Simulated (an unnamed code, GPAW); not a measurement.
**Accuracy in the optics of WSO (model structure)**

How far do the settings move the optical read-outs of WSO (model structure)? The structure is a model built here, which may or may not match a known phase. The cell is first relaxed with the unnamed code.

Calculated with GPAW 26.7.0; DFT, PBE, plane-wave PAW (GPAW data sets), scalar-relativistic, RPA, optical limit.

### 1. Starting point

The cell holds 3 atoms: 1 W, 1 S and 1 O. Its edges and angles: a = 2.883 Å, b = 2.883 Å, c = 29.449 Å, α = 90.0°, β = 90.0°, γ = 120.0°. The S of the upper face replaced by O in a single layer of WS2. Vacuum lies along c. The height across the vacuum is the one that the program set for its solve, not the one typed.

### 2. Relaxation

Spectra hang on bond lengths, so the cell is first brought to its minimum.

This step: DFT, PBE, plane-wave PAW, default files, scalar-relativistic, relaxation (unnamed code).

Contents of input.yaml:

```yaml
crystal:
  lattice:
    - [2.8831361882, -2.9e-09, 0.0]
    - [-1.4415680916, 2.496869183, 0.0]
    - [0.0, 0.0, 19.11892362]
  atoms:
    - { symbol: W, position: [0.6666666667, 0.3333333333, 0.5] }
    - { symbol: S, position: [0.0, 0.0, 0.42612978] }
    - { symbol: O, position: [0.0, 0.0, 0.57387022] }
  periodic: [true, true, false]
kpoints:
  mp_grid: { grid: [9, 9, 1] }
scf:
  occupations: { method: fermi_dirac, width: 0.05 }
hamiltonian:
  xc: pbe
output:
  forces: true
  stress: true
relax:
  f_tol: 0.02
  max_steps: 50
  cell: {}
```

Started as:

```bash
$ dft run input.yaml --threads 1 --pin off --max-ram 4096MiB --backend cpu --events-out ev --progress --plain --runs-dir out
```

Numbers of over 12 decimals in the logs are rounded to 6 here.

What it wrote:

```text
[...]
cell:  # Å, volume = 230.3308 Å³
    - [3.005200, -3.0158731773013203e-9, 0]
    - [-1.502600, 2.602580, 0]
    - [0, 0, 29.449276]
  atoms:
    - { symbol: W, position: [0.666667, 0.333333, 0.329917] }
    - { symbol: S, position: [-5.2248333807791916e-17, -3.7856553859332884e-17, 0.274404] }
    - { symbol: O, position: [-5.255690962892624e-17, -3.8165129680824783e-17, 0.369503] }
[key lines of the parts left out:]
SCF converged after 7 iterations
Free energy (F): -11855.677226 eV
Fermi energy:    -4.855385 eV
P = ½ c Tr σ = 0.0145 N/m
```

Elapsed: 36 s, on 1 thread of Arm Neoverse V2, shared host; peak memory 0.4 GiB.

With the open boundary the program solves in a cell lengthened to 29.4 Å along the normal; volumes below are of that cell.

The steps of the relaxation:

| step | energy less that of the first step (eV) | largest force component (eV/Å) | volume (Å³) |
| --- | --- | --- | --- |
| 1 | 0.0000 | 11.2242 | 212.00 |
| 2 | -1.4569 | 1.6179 | 233.20 |
| 3 | -1.5243 | 0.1706 | 229.26 |
| 4 | -1.5249 | 0.0152 | 230.13 |
| 5 | -1.5250 | 0.0071 | 229.95 |
| 6* | -1.5362 | 0.0075 | 229.95 |
| 7 | -1.5361 | 0.0004 | 230.33 |
| 8* | -1.5363 | 0.0004 | 230.33 |

Relaxation steps marked * repeat the geometry before them on a plane-wave basis chosen anew for their cell, so energy and pressure can jump there.

Forces are held to the 6 operations that the run works with; a distortion that breaks them can't arise in this run.

| cell as run | before | after | change |
| --- | --- | --- | --- |
| a (Å) | 2.883 | 3.005 | +4.2 % |
| b (Å) | 2.883 | 3.005 | +4.2 % |

The atoms that moved most (Å, along periodic axes as changes of fractional coordinates times the final cell, across vacuum about the mean position):

| atom | dx | dy | dz | length |
| --- | --- | --- | --- | --- |
| W1 | 0.000 | 0.000 | 0.156 | 0.156 |
| O3 | 0.000 | 0.000 | -0.090 | 0.090 |
| S2 | 0.000 | 0.000 | -0.066 | 0.066 |

The relaxed structure:

```
W S O
1.0
     3.00520    0.00000    0.00000
    -1.50260    2.60258    0.00000
     0.00000    0.00000   29.44928
W S O
1 1 1
Direct
  0.66667 0.33333 0.32992
  0.00000 0.00000 0.27440
  0.00000 0.00000 0.36950
```

The relaxation ends with a largest force component of 3.8e-4 eV/Å.

### 3. Ground state

The self-consistent density comes first; it also tells whether there is a gap, which decides the occupations and the need for a Drude term.

This step: DFT, PBE, plane-wave PAW (GPAW data sets), scalar-relativistic, ground state (GPAW 26.7.0).

The cell differs from the one that the last finished run ended in (c 29.449 → 19.119 Å).

Contents of gs.py:

```python
from ase import Atoms
from ase.dft.bandgap import bandgap
from gpaw import GPAW, PW, FermiDirac

atoms = Atoms(['W', 'S', 'O'],
              cell=[[3.005200194288, -0.000000003030, 0.000000000000],
                    [-1.502600094520, 2.602579713226, 0.000000000000],
                    [0.000000000000, 0.000000000000, 19.118923620000]],
              scaled_positions=[[0.666666666667, 0.333333333333, 0.512266238100],
                                [1.000000000000, 1.000000000000, 0.426758481700],
                                [1.000000000000, 1.000000000000, 0.573241518300]],
              pbc=[True, True, False])
atoms.calc = GPAW(mode=PW(450), xc='PBE', kpts={'size': (9, 9, 1), 'gamma': True},
                  occupations=FermiDirac(0.05), maxiter=150, txt='gs.txt')
print('energy (eV)', atoms.get_potential_energy())
print('Fermi level (eV)', atoms.calc.get_fermi_level())
print('valence electrons', atoms.calc.get_number_of_electrons())
print('gap (eV)', bandgap(atoms.calc, output=None)[0])
print('direct gap (eV)', bandgap(atoms.calc, direct=True, output=None)[0])
atoms.calc.write('gs.gpw')
```

Started as:

```bash
$ OMP_NUM_THREADS=1 python gs.py
```

What it wrote:

```text
__  _  _
 | _ |_)|_||  |
 |__||  | ||/\| - 26.7.0

Versions:
  Python: 3.12.14
  ASE:    3.29.0
  Numpy:  2.5.5
  Scipy:  1.18.1
  Libxc:  7.0.0

Input parameters:
  mode=PW(ecut=450.000000),
  kpts=MonkhorstPack(size=(9, 9, 1), gamma=True),
  maxiter=150,
  occupations=Occupations(name='fermi-dirac', width=0.05, fixmagmom=False),
  xc=XC(name='PBE')

Diagonalizing LCAO Hamiltonian
Converting LCAO to pw mode

[...]
|         18 |         3.350 |     0.000 |
|         19 |         4.227 |     0.000 |

Gap: 1.544 eV
Transition (v -> c):
  (s=0, k=0, n=12, [0.00, 0.00, 0.00]) -> (s=0, k=6, n=13, [0.33, 0.33, 0.00])
Direct/indirect transitions are different
Direct gap: 2.340 eV
Transition at: (s=0, k=0, n=12, [0.00, 0.00, 0.00])
vacuum-level: 4.188  # V

--- standard output ---
energy (eV) -23.834042
Fermi level (eV) -0.650160
valence electrons 26.0
gap (eV) 1.544181
direct gap (eV) 2.339516
[key lines of the parts left out:]
Converged in 15 steps
Free energy:     -23.834042
dipole moment: (-5.531979, -17.752255, -0.089602)  # |e|*Ang
```

Read-outs, printed or worked out from the files:

- energy: -23.83 eV
- Fermi energy: -0.6502 eV
- gap on the k-mesh: 1.544 eV
- direct gap on the mesh: 2.340 eV
- electrons: 26

There is a gap, 1.54 eV on this mesh (points off the mesh can give less), so no carriers' term is needed.

### 4. Bands for the response

At the fixed density, many empty bands are solved on the mesh of the response, since the spectrum sums over them.

This step: DFT, PBE, plane-wave PAW (GPAW data sets), scalar-relativistic, bands at fixed density (GPAW 26.7.0).

Contents of nscf.py:

```python
from ase.dft.bandgap import bandgap
from gpaw import GPAW, FermiDirac

calc = GPAW('gs.gpw').fixed_density(kpts={'size': (24, 24, 1), 'gamma': True}, nbands=50, convergence={'bands': 44},
                                    occupations=FermiDirac(0.001), txt='nscf.txt')
print('gap (eV)', bandgap(calc, output=None)[0])
print('direct gap (eV)', bandgap(calc, direct=True, output=None)[0])
print('top band over the Fermi level (eV)', min(calc.get_eigenvalues(kpt=k)[43] for k in range(len(calc.get_ibz_k_points()))) - calc.get_fermi_level())
calc.write('full.gpw', mode='all')
```

Started as:

```bash
$ OMP_NUM_THREADS=1 python nscf.py
```

What it wrote:

```text
Diagonalizing LCAO Hamiltonian
Converting LCAO to pw mode
convergence criteria:
- Maximum integral of absolute [eigenst]ate change: 4e-08 eV^2 / valence electron
maximum number of iterations: 150

SCF iterations
|iter     |      energy | eigst |  dens |
|iter:   1||             | +3.34 |       |
|iter:   2||             | +1.94 |       |
|iter:   3||             | +0.94 |       |
[...]
|iter:  14||             | -6.60 |       |
|iter:  15||             | -7.02 |       |
|iter:  16||             | -7.45c|       |
SCF steps: 16
  __  _  _
 | _ |_)|_||  |
 |__||  | ||/\| - 26.7.0

Versions:
  Python: 3.12.14
  ASE:    3.29.0
  Numpy:  2.5.5
  Scipy:  1.18.1
  Libxc:  7.0.0

Input parameters:
  mode=PW(ecut=450.000000),
  convergence={'bands': 44},
  gpts=array([15, 15, 96]),
  kpts=MonkhorstPack(size=(24, 24, 1), gamma=True),
  maxiter=150,
  nbands=50,
  occupations=Occupations(name='fermi-dirac', width=0.001, fixmagmom=False),
  parallel={},
  xc=XC(name='PBE')

--- standard output ---
gap (eV) 1.544181
direct gap (eV) 2.329300
top band over the Fermi level (eV) 18.020408
```

Numbers from this step:

| Quantity | Value |
| --- | --- |
| direct gap on the mesh | 2.329 eV |

### 5. Dielectric function, RPA

Local fields let the induced charge screen the field inside the cell, which as a rule lowers ε, most along directions where the density is uneven.

This step: DFT, PBE, plane-wave PAW (GPAW data sets), scalar-relativistic, RPA, optical limit (GPAW 26.7.0).

Contents of df.py:

```python
from gpaw.response.df import DielectricFunction

df = DielectricFunction('full.gpw', frequencies={'type': 'nonlinear', 'domega0': 0.03, 'omega2': 8},
                        ecut=50,
                        eta=0.05,
                        nbands=44,
                        truncation='2D',
                        txt='df.txt')
for direction in ['x', 'z']:
    df.get_polarizability(xc='RPA', direction=direction, filename=f'df_{direction}.csv')
```

Started as:

```bash
$ OMP_NUM_THREADS=1 python df.py
```

What it wrote:

```text
Using integrator: PointIntegrator
NonLinearFrequencyDescriptor(from 0.000 to 101.651 eV, 542 points)
Nonperiodic BCs:  [False False  True]
Using integrator: PointIntegrator
NonLinearFrequencyDescriptor(from 0.000 to 101.651 eV, 542 points)
Nonperiodic BCs:  [False False  True]

Calculating chi0 body with:
    Ground state adapter containing:
    Number of spins: 1
    Number of kpoints: 576
    Number of irreducible kpoints: 61
    Number of completely occupied states: 13
    Number of partially occupied states: 13

    Linear response parametrization:
    q_c: [0.0, 0.0, 0.0]
[...]
Calculating chi0 optical extensions with:
    Ground state adapter containing:
    Number of spins: 1
    Number of kpoints: 576
    Number of irreducible kpoints: 61
    Number of completely occupied states: 13
    Number of partially occupied states: 13

    Linear response parametrization:
    Number of frequency points: 542
    Planewave cutoff: 50.0
    Number of bands: 44
    Number of planewaves: 125
    Broadening (eta): 0.05
Integrating chi0 head and wings.

Symmetries of q_c:
    Direct symmetries (Uq -> q): 6
    Indirect symmetries (TUq -> q): 6
In total 12 allowed symmetries.

61 groups of equivalent kpoints. 89.409722% reduction.

Integral kind: spectral function wings
```

Numbers from this step:

- static polarisability along x: 4.501 Å

The absorbance of the free sheet, E ∥ x has structure finer than the step of the table below, so its rows give means over 0.25 eV, whole bins alone (the curve runs from 0 to 15.0 eV). Peaks (eV: height): 3.385: 14.3, 4.200: 17.0, 4.934: 23.4, 8.578: 14.6, 10.306: 10.1.

Sum at mesh points, not converged in k; values under the direct gap are tails of Lorentzian lines. Absorbance of the free sheet, E ∥ x against photon energy; means over each step:

| photon energy (eV) | absorbance of the free sheet, E ∥ x (%) |
| --- | --- |
| 0.25 | 0.00123 |
| 0.50 | 0.00479 |
| 0.75 | 0.0114 |
| 1.00 | 0.0222 |
| 1.25 | 0.0398 |
| 1.50 | 0.0698 |
| 1.75 | 0.128 |
| 2.00 | 0.277 |
| 2.25 | 1.52 |
| 2.50 | 6.02 |
| 2.75 | 8.13 |
| 3.00 | 9.56 |
| 3.25 | 11.5 |
| 3.50 | 12.1 |
| 3.75 | 9.26 |
| 4.00 | 8.58 |
| 4.25 | 14.9 |
| 4.50 | 11.2 |
| 4.75 | 14.7 |
| 5.00 | 21.2 |
| 5.25 | 15.1 |
| 5.50 | 12.9 |
| 5.75 | 13.1 |
| 6.00 | 13.8 |
| 6.25 | 12.3 |
| 6.50 | 11.1 |
| 6.75 | 9.39 |
| 7.00 | 9.00 |
| 7.25 | 10.5 |
| 7.50 | 12.2 |
| 7.75 | 11.9 |
| 8.00 | 10.9 |
| 8.25 | 12.5 |
| 8.50 | 14.2 |
| 8.75 | 12.8 |
| 9.00 | 12.1 |
| 9.25 | 9.80 |
| 9.50 | 8.33 |
| 9.75 | 8.12 |
| 10.00 | 7.61 |
| 10.25 | 9.50 |
| 10.50 | 9.60 |
| 10.75 | 7.74 |
| 11.00 | 7.35 |
| 11.25 | 7.34 |
| 11.50 | 8.50 |
| 11.75 | 8.65 |
| 12.00 | 7.51 |
| 12.25 | 7.81 |
| 12.50 | 8.80 |
| 12.75 | 6.35 |
| 13.00 | 5.21 |
| 13.25 | 4.55 |
| 13.50 | 5.00 |
| 13.75 | 5.78 |
| 14.00 | 6.36 |
| 14.25 | 5.60 |
| 14.50 | 5.40 |
| 14.75 | 5.24 |

### 6. Local-field cutoff, 130 eV

The size of the dielectric matrix is changed.

Contents of df.py:

```python
from gpaw.response.df import DielectricFunction

df = DielectricFunction('full.gpw', frequencies={'type': 'nonlinear', 'domega0': 0.03, 'omega2': 8},
                        ecut=130,
                        eta=0.05,
                        nbands=44,
                        truncation='2D',
                        txt='df.txt')
for direction in ['z']:
    df.get_polarizability(xc='RPA', direction=direction, filename=f'df_{direction}.csv')
```

Started as:

```bash
$ OMP_NUM_THREADS=1 python df.py
```

What it wrote:

```text
Using integrator: PointIntegrator
NonLinearFrequencyDescriptor(from 0.000 to 101.651 eV, 542 points)
Nonperiodic BCs:  [False False  True]
Using integrator: PointIntegrator
NonLinearFrequencyDescriptor(from 0.000 to 101.651 eV, 542 points)
Nonperiodic BCs:  [False False  True]

Calculating chi0 body with:
    Ground state adapter containing:
    Number of spins: 1
    Number of kpoints: 576
    Number of irreducible kpoints: 61
    Number of completely occupied states: 13
    Number of partially occupied states: 13

    Linear response parametrization:
    q_c: [0.0, 0.0, 0.0]
[...]
Calculating chi0 optical extensions with:
    Ground state adapter containing:
    Number of spins: 1
    Number of kpoints: 576
    Number of irreducible kpoints: 61
    Number of completely occupied states: 13
    Number of partially occupied states: 13

    Linear response parametrization:
    Number of frequency points: 542
    Planewave cutoff: 130.0
    Number of bands: 44
    Number of planewaves: 509
    Broadening (eta): 0.05
Integrating chi0 head and wings.

Symmetries of q_c:
    Direct symmetries (Uq -> q): 6
    Indirect symmetries (TUq -> q): 6
In total 12 allowed symmetries.

61 groups of equivalent kpoints. 89.409722% reduction.

Integral kind: spectral function wings
```

The Im polarisability per area has structure finer than the step of the table below, so its rows give means over 0.5 eV, whole bins alone (the curve runs from 0 to 15.0 eV). Peaks (eV: height): base run 4.98: 0.0442, 8.52: 0.0652, 8.96: 0.0599, 10.10: 0.0905, 12.34: 0.131, 13.25: 0.154, 14.49: 0.148; local-field cutoff, 130 eV 4.98: 0.0411, 8.52: 0.0646, 8.96: 0.0593, 10.10: 0.0881, 12.34: 0.129, 13.25: 0.154, 14.49: 0.149.

The runs together. The Im polarisability per area by photon energy; means over each step:

| photon energy (eV) | base run (Å) | local-field cutoff, 130 eV (Å) |
| --- | --- | --- |
| 0.5 | 5.1e-5 | 5.0e-5 |
| 1.0 | 1.0e-4 | 1.0e-4 |
| 1.5 | 1.7e-4 | 1.6e-4 |
| 2.0 | 2.7e-4 | 2.6e-4 |
| 2.5 | 9.5e-4 | 8.0e-4 |
| 3.0 | 0.00137 | 0.00121 |
| 3.5 | 0.00310 | 0.00278 |
| 4.0 | 0.00671 | 0.00598 |
| 4.5 | 0.00740 | 0.00697 |
| 5.0 | 0.0294 | 0.0279 |
| 5.5 | 0.0183 | 0.0184 |
| 6.0 | 0.0203 | 0.0201 |
| 6.5 | 0.0191 | 0.0190 |
| 7.0 | 0.0212 | 0.0210 |
| 7.5 | 0.0341 | 0.0339 |
| 8.0 | 0.0412 | 0.0406 |
| 8.5 | 0.0505 | 0.0497 |
| 9.0 | 0.0498 | 0.0491 |
| 9.5 | 0.0613 | 0.0599 |
| 10.0 | 0.0810 | 0.0788 |
| 10.5 | 0.0763 | 0.0755 |
| 11.0 | 0.0699 | 0.0693 |
| 11.5 | 0.0533 | 0.0526 |
| 12.0 | 0.0810 | 0.0792 |
| 12.5 | 0.115 | 0.114 |
| 13.0 | 0.126 | 0.126 |
| 13.5 | 0.138 | 0.139 |
| 14.0 | 0.126 | 0.126 |
| 14.5 | 0.132 | 0.134 |

### 7. Broadening, 0.02 eV

The broadening is typed; it stands in for lifetimes and for the finite mesh, and it sets peak heights.

Contents of df.py:

```python
from gpaw.response.df import DielectricFunction

df = DielectricFunction('full.gpw', frequencies={'type': 'nonlinear', 'domega0': 0.03, 'omega2': 8},
                        ecut=50,
                        eta=0.02,
                        nbands=44,
                        truncation='2D',
                        txt='df.txt')
for direction in ['x']:
    df.get_polarizability(xc='RPA', direction=direction, filename=f'df_{direction}.csv')
```

Started as:

```bash
$ OMP_NUM_THREADS=1 python df.py
```

What it wrote:

```text
Using integrator: PointIntegrator
NonLinearFrequencyDescriptor(from 0.000 to 101.651 eV, 542 points)
Nonperiodic BCs:  [False False  True]
Using integrator: PointIntegrator
NonLinearFrequencyDescriptor(from 0.000 to 101.651 eV, 542 points)
Nonperiodic BCs:  [False False  True]

Calculating chi0 body with:
    Ground state adapter containing:
    Number of spins: 1
    Number of kpoints: 576
    Number of irreducible kpoints: 61
    Number of completely occupied states: 13
    Number of partially occupied states: 13

    Linear response parametrization:
    q_c: [0.0, 0.0, 0.0]
[...]
Calculating chi0 optical extensions with:
    Ground state adapter containing:
    Number of spins: 1
    Number of kpoints: 576
    Number of irreducible kpoints: 61
    Number of completely occupied states: 13
    Number of partially occupied states: 13

    Linear response parametrization:
    Number of frequency points: 542
    Planewave cutoff: 50.0
    Number of bands: 44
    Number of planewaves: 125
    Broadening (eta): 0.02
Integrating chi0 head and wings.

Symmetries of q_c:
    Direct symmetries (Uq -> q): 6
    Indirect symmetries (TUq -> q): 6
In total 12 allowed symmetries.

61 groups of equivalent kpoints. 89.409722% reduction.

Integral kind: spectral function wings
```

Numbers from this step:

- static polarisability along x: 4.502 Å

The absorbance of the free sheet has structure finer than the step of the table below, so its rows give means over 0.25 eV, whole bins alone (the curve runs from 0 to 15.0 eV). Peaks (eV: height): base run 3.385: 14.3, 4.200: 17.0, 4.934: 23.4, 8.578: 14.6, 10.306: 10.1; broadening, 0.02 eV 3.385: 16.1, 3.636: 13.9, 4.200: 19.4, 4.934: 26.2, 6.021: 15.4, 7.612: 13.5, 8.578: 15.4.

The runs together. Absorbance of the free sheet against photon energy; means over each step:

| photon energy (eV) | base run (%) | broadening, 0.02 eV (%) |
| --- | --- | --- |
| 0.25 | 0.00123 | 4.9e-4 |
| 0.50 | 0.00479 | 0.00192 |
| 0.75 | 0.0114 | 0.00455 |
| 1.00 | 0.0222 | 0.00890 |
| 1.25 | 0.0398 | 0.0159 |
| 1.50 | 0.0698 | 0.0280 |
| 1.75 | 0.128 | 0.0512 |
| 2.00 | 0.277 | 0.112 |
| 2.25 | 1.52 | 1.22 |
| 2.50 | 6.02 | 6.43 |
| 2.75 | 8.13 | 8.27 |
| 3.00 | 9.56 | 9.68 |
| 3.25 | 11.5 | 11.6 |
| 3.50 | 12.1 | 12.4 |
| 3.75 | 9.26 | 9.14 |
| 4.00 | 8.58 | 7.66 |
| 4.25 | 14.9 | 15.9 |
| 4.50 | 11.2 | 10.7 |
| 4.75 | 14.7 | 14.2 |
| 5.00 | 21.2 | 22.5 |
| 5.25 | 15.1 | 14.9 |
| 5.50 | 12.9 | 12.6 |
| 5.75 | 13.1 | 13.1 |
| 6.00 | 13.8 | 14.0 |
| 6.25 | 12.3 | 12.2 |
| 6.50 | 11.1 | 11.2 |
| 6.75 | 9.39 | 9.16 |
| 7.00 | 9.00 | 8.67 |
| 7.25 | 10.5 | 10.4 |
| 7.50 | 12.2 | 12.5 |
| 7.75 | 11.9 | 11.9 |
| 8.00 | 10.9 | 10.7 |
| 8.25 | 12.5 | 12.6 |
| 8.50 | 14.2 | 14.6 |
| 8.75 | 12.8 | 12.7 |
| 9.00 | 12.1 | 12.3 |
| 9.25 | 9.80 | 9.67 |
| 9.50 | 8.33 | 8.09 |
| 9.75 | 8.12 | 8.12 |
| 10.00 | 7.61 | 7.23 |
| 10.25 | 9.50 | 9.71 |
| 10.50 | 9.60 | 9.81 |
| 10.75 | 7.74 | 7.52 |
| 11.00 | 7.35 | 7.25 |
| 11.25 | 7.34 | 7.18 |
| 11.50 | 8.50 | 8.64 |
| 11.75 | 8.65 | 8.82 |
| 12.00 | 7.51 | 7.33 |
| 12.25 | 7.81 | 7.76 |
| 12.50 | 8.80 | 9.14 |
| 12.75 | 6.35 | 6.19 |
| 13.00 | 5.21 | 5.11 |
| 13.25 | 4.55 | 4.32 |
| 13.50 | 5.00 | 4.91 |
| 13.75 | 5.78 | 5.77 |
| 14.00 | 6.36 | 6.50 |
| 14.25 | 5.60 | 5.52 |
| 14.50 | 5.40 | 5.40 |
| 14.75 | 5.24 | 5.20 |

The static polarisability stays at 4.50 Å.

(Part 1 of 2 ends here.)

[Machine, clock and banner lines and Python warnings are left out of the logs.]

[Logs are printed without paths, hosts, clocks, repeated set-up lines and the standing remarks that a program may print on its own settings, such as how far it seeks lower states.]

[Hosts, paths, dates, database ids (printed as entryN), source tags and the programs' standing remarks are cut or masked in the printed files.]
